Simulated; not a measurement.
**Cs2CdCl4 (I4/mmm): refractive index against wavelength**

The refractive index of Cs2CdCl4 (I4/mmm) along x below the direct gap (3.85 eV on the mesh) is read from one computed spectrum, n = √(Re ε). x, y and z are the Cartesian axes of the input cell.

Symmetry: I4/mmm, No. 139, tetragonal system. The conventional cell has a = 5.260 Å, b = 5.260 Å, c = 16.880 Å, α = 90.00°, β = 90.00°, γ = 90.00°. Cs on site e has 9 Cl at 3.51 to 3.72 Å as nearest neighbours. Around Cd on site a lie 6 Cl at 2.52 to 2.63 Å. Around Cl on site c lie 2 Cd at 2.63 Å. Cl on site e has 1 Cd at 2.52 Å as nearest neighbours.

Method: PBEsol, independent particles, k-mesh 6×6×6 with interpolation inside its cells, Gaussian parameter 0.1 eV.

Launch of the response step: `dft run input.yaml --threads 4 --pin off --max-ram 8192MiB --backend cpu --events-out ev --progress --plain --runs-dir out`. The run took 2.7 min, on 4 threads of Intel(R) Xeon(R) Processor @ 2.50GHz (Skylake/Cascade Lake) (shared host).

```tsv
wavelength (nm)	photon energy E (eV)	n
1310	0.946	1.8167
1064	1.165	1.8215
850	1.459	1.8298
700	1.771	1.8412
633	1.959	1.8495
532	2.331	?
450	2.755	1.9018
```

In the single-oscillator model n² − 1 = E₀E_d/(E₀² − E²), so 1/(n² − 1) = E₀/E_d − E²/(E₀E_d) is linear in E².

Working, on the rows shown:

| x = E² (eV²) | y = 1/(n² − 1) |
| --- | --- |
| 0.895757 | 0.434707 |
| 1.35784 | 0.431432 |
| 2.12762 | 0.425864 |
| 3.13716 | 0.418407 |
| 3.83641 | 0.413112 |
| 7.59115 | 0.38214 |

Means: x̄ = 3.1577, ȳ = 0.41761. Σ(x − x̄)(y − ȳ) = -0.2324, Σ(x − x̄)² = 29.53. Slope = -0.2324 / 29.53 = -0.007868; intercept = ȳ − slope · x̄ = 0.44246. Turned back into n, the line misses the rows shown by at most 0.0013.

Question: Predict the last column of the withheld row from the fit.

Answer: At x = 5.4314 the line gives y = 0.39972, that is 1.8713. The run gave 1.8700, so the interpolation is off by 0.0013, 1.5 % of the range in the table.

Refitted with all rows, the slope is -0.007824 and the intercept 0.44241. These give E₀ = √(intercept/−slope) = 7.52 eV and E_d = E₀/intercept = 17.0 eV; E₀ is 2.0 times the direct gap. The electronic limit at long wavelengths, without lattice vibrations, is n = √(1 + 1/intercept) = 1.806. Excitons are left out and so are local fields; PBEsol gaps are as a rule too small. Spin-orbit coupling is left out.

[Logs are printed without paths, hosts, clocks, repeated set-up lines and the standing remarks that a program may print on its own settings, such as how far it seeks lower states.]
